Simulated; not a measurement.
# From HSE06 to G0W0: CdSe (F-43m)

Wanted: the fundamental gap of CdSe (F-43m) with a many-body correction, and what it costs.

Calculated with an electronic-structure code; HSE06, then G0W0 on it, plane waves, PAW.

**What was measured.**

- Gap 1.69 ± 0.02 eV: direct gap from (alpha E)^2 extrapolation; spectroscopic ellipsometry; 300 K; film (fully relaxed MBE film, 304 nm) on GaAs(100) (“Band gap bowing of binary alloys: Experimental results compared to theoretical tight-binding supercell calculations for CdZnSe”, 2010, arxiv:1007.2297).

This is a report of a sequence of runs, with most program output left out.

In doubt: masses and optical values from hybrid runs of this build are listed as unsure (step 3), which bears on the screening that GW takes from such a start.

## (1) The structure

It takes space group F-43m (No. 216, cubic). Conventional cell: a = 6.050 Å, b = 6.050 Å, c = 6.050 Å, α = 90.00°, β = 90.00°, γ = 90.00°. Nearest to Cd lie 4 Se at 2.62 Å. Nearest to Se lie 4 Cd at 2.62 Å. Farther neighbours and most contacts between anions are not listed.

Geometry: measured lattice cell, ions relaxed with PBE; the structure entry is the Materials Project's. The runs that relaxed it are not among those shown.

## (2) The starting point: HSE06

HSE06 mixes in a quarter of exact exchange at short range. Exchange couples all pairs of k points, which makes a full band path dear, so levels are read on the mesh and at chosen points.

This step: DFT, HSE06, plane waves, PAW; PAW set soft_1.

input.yaml reads:

```yaml
crystal:
  lattice:
    - [0.0, 3.025, 3.025]
    - [3.025, 0.0, 3.025]
    - [3.025, 3.025, 0.0]
  atoms:
    - { symbol: Cd, position: [0.0, 0.0, 0.0] }
    - { symbol: Se, position: [0.75, 0.75, 0.75] }
kpoints:
  mp_grid: { grid: [4, 4, 4] }
  band_path:
    path:
      - [0.0, 0.0, 0.0]
      - [-0.5, -0.5, 0.0]
      - [-0.375, -0.375, 0.25]
      - [-0.375, 0.0, 0.375]
      - [0.0, 0.0, 0.5]
      - [-0.5, -0.25, 0.25]
    npoints: 1
hamiltonian:
  xc: hse06
  pseudopotentials: { kind: paw, paw: { folder: soft_1 } }
scf:
  occupations: { method: fixed }
  n_extra_bands: 4
output:
  eigenvalues: true
```

Launch:

```
$ dft run input.yaml --threads 3 --pin off --max-ram 92160MiB --backend cuda --events-out ev --progress --plain --runs-dir out --devices 1 --max-vram 13GiB
```

It took 18 s on 1 × NVIDIA H100 80GB HBM3 (shared by 6 runs) with 3 threads of AMD EPYC 7R13 (Zen 3), shared host; peak memory 1.1 GiB.

This step gave:

```yaml
gap: 1.601 eV
valence_top_at: Γ
conduction_bottom_at: Γ
least_direct_gap: 1.601 eV
exact_exchange_fraction: 0.25
```

The gap is direct, at Γ.

## (3) G0W0 on the 4×4×4 mesh

Now the one-shot GW correction: screening in the RPA, then the self-energy of the levels asked for. This step takes PAW set soft_1 files.

This step: G0W0 on HSE06, plane waves, PAW; PAW set soft_1.

input.yaml, the sections that differ from step 2:

```yaml
kpoints:
  mp_grid: { grid: [4, 4, 4] }
scf:
  occupations: { method: fixed }
gw:
  n_empty_bands: 165
  ecut_chi: 120
  qp_bands: [v2, c2]
  qp_kpoints: band_edges
  screening: { model: contour_deformation }
# crystal, hamiltonian: as in step 2
# output: removed
```

It took 25 s on 1 × NVIDIA H100 80GB HBM3 (shared by 6 runs) with 3 threads; peak memory 1.3 GiB.

Numbers from this step:

* bands summed: 183
* RPA ε∞ on this mesh (eigenvalues): 7.831, 7.831, 7.831
* plane waves in the screening matrix: 169
* q-points in the mesh: 64
* G0W0 gap on the mesh: 1.846 eV
* k of the valence top: 0, 0, 0
* k of the conduction bottom: 0, 0, 0
* starting gap on the mesh: 1.601 eV
* Z at the valence top: 0.7741
* Z at the conduction bottom: 0.8015
* least direct G0W0 gap on the computed points: 1.846 eV

The gap on the mesh goes from 1.60 eV to 1.85 eV, a correction of +0.25 eV. Between the two edge states, bare exchange in place of the xc potential would open the gap by 5.71 eV, and correlation takes back 5.46 eV.

Limits: finite bands, cutoff and mesh; no spin-orbit coupling. v1 is the top filled band, c1 the lowest empty one. The levels before and after the correction (eV, zero at the valence-band top of each column):

|  | conduction bottom | valence top |
| --- | --- | --- |
| HSE06 | 1.60 | 0.00 |
| G0W0 | 1.85 | 0.00 |

|  | level | occupation | energy (eV) |
| --- | --- | --- | --- |
| HSE06 | Γ v2-v1 | 2 | 0.000 |
| HSE06 | Γ c1 | 0 | 1.601 |
| HSE06 | Γ c2 | 0 | 6.978 |
| G0W0 | Γ v2-v1 | 2 | 0.000 |
| G0W0 | Γ c1 | 0 | 1.846 |
| G0W0 | Γ c2 | 0 | 7.240 |

Mean over the mesh in bins of 0.25 1/Å. Static inverse dielectric function, diagonal against length of q+G:

| length of q+G (Å⁻¹) | static inverse dielectric function, diagonal |
| --- | --- |
| 0.48 | 0.277 |
| 0.82 | 0.362 |
| 0.96 | 0.422 |
| 1.24 | 0.487 |
| 1.53 | 0.568 |
| 1.78 | 0.631 |
| 1.98 | 0.679 |
| 2.25 | 0.733 |
| 2.51 | 0.773 |
| 2.74 | 0.805 |
| 3.00 | 0.836 |
| 3.25 | 0.862 |
| 3.46 | 0.881 |
| 3.73 | 0.902 |
| 4.02 | 0.921 |
| 4.26 | 0.934 |
| 4.51 | 0.946 |
| 4.75 | 0.955 |
| 4.99 | 0.963 |
| 5.25 | 0.971 |
| 5.52 | 0.976 |

The parts of the quasiparticle energy at the two band edges (eV; QP = start + Σx + Σc − Vxc):

| run | edge | start | Σx | Σc | Vxc | Z | QP |
| --- | --- | --- | --- | --- | --- | --- | --- |
| G0W0 | valence top | 6.96 | -19.89 | 1.80 | -17.85 | 0.77 | 6.72 |
| G0W0 | conduction bottom | 8.56 | -8.45 | -3.66 | -12.11 | 0.80 | 8.56 |

For a hybrid start, Vxc holds its share of exact exchange.

## (4) What came out

| Property | Result |
| --- | --- |
| HSE06 gap | 1.60 eV, direct |
| G0W0 gap on the mesh | 1.85 eV, from k = Γ to k = Γ |
| GW settings | 4×4×4 mesh, 165 empty bands, screening to 120 eV, PAW set soft_1 files |
| known limits | not at the basis limit; no spin-orbit coupling |

In words: The correction moves the gap on the mesh from 1.60 eV to 1.85 eV (+0.25 eV): the valence edge shifts by −0.24 eV and the conduction edge by +0.005 eV on the run's own scale. Z is 0.77 and 0.80 at the edges, as usual for well-defined quasiparticles. Bands and cutoff are finite, so the gap is not at the basis limit. The miss can reach some tenths of an eV and take either sign; the mesh is an error of its own. Against experiment, by G0W0@HSE06: the direct gap of 1.85 eV lies +0.16 eV from the measured 1.69 ± 0.02 eV (direct, 300 K, on GaAs(100), 2010). An exciton line or allowed optical edge lies below the quasiparticle gap by the binding energy; a forbidden edge can push the onset above it. The calculation has static nuclei and no excitons; a measured gap holds zero-point and thermal motion, which mostly lowers it. The many-body steps are scalar-relativistic: spin-orbit coupling is not in them.

[Paths, hosts, dates, memory and timing lines, banners, echoed tables and standing remarks are left out of the program output.]

[Logs are printed without paths, hosts, clocks, repeated set-up lines and the standing remarks that a program may print on its own settings, such as how far it seeks lower states.]

[Runs of the session that timed out or met a known fault of the program may be left out.]

[Cells called generated may have been cut or substituted from an entry of the Crystallography Open Database or the Materials Project.]

[Hosts, paths, dates, database ids (printed as entryN), source tags and the programs' standing remarks are cut or masked in the printed files.]
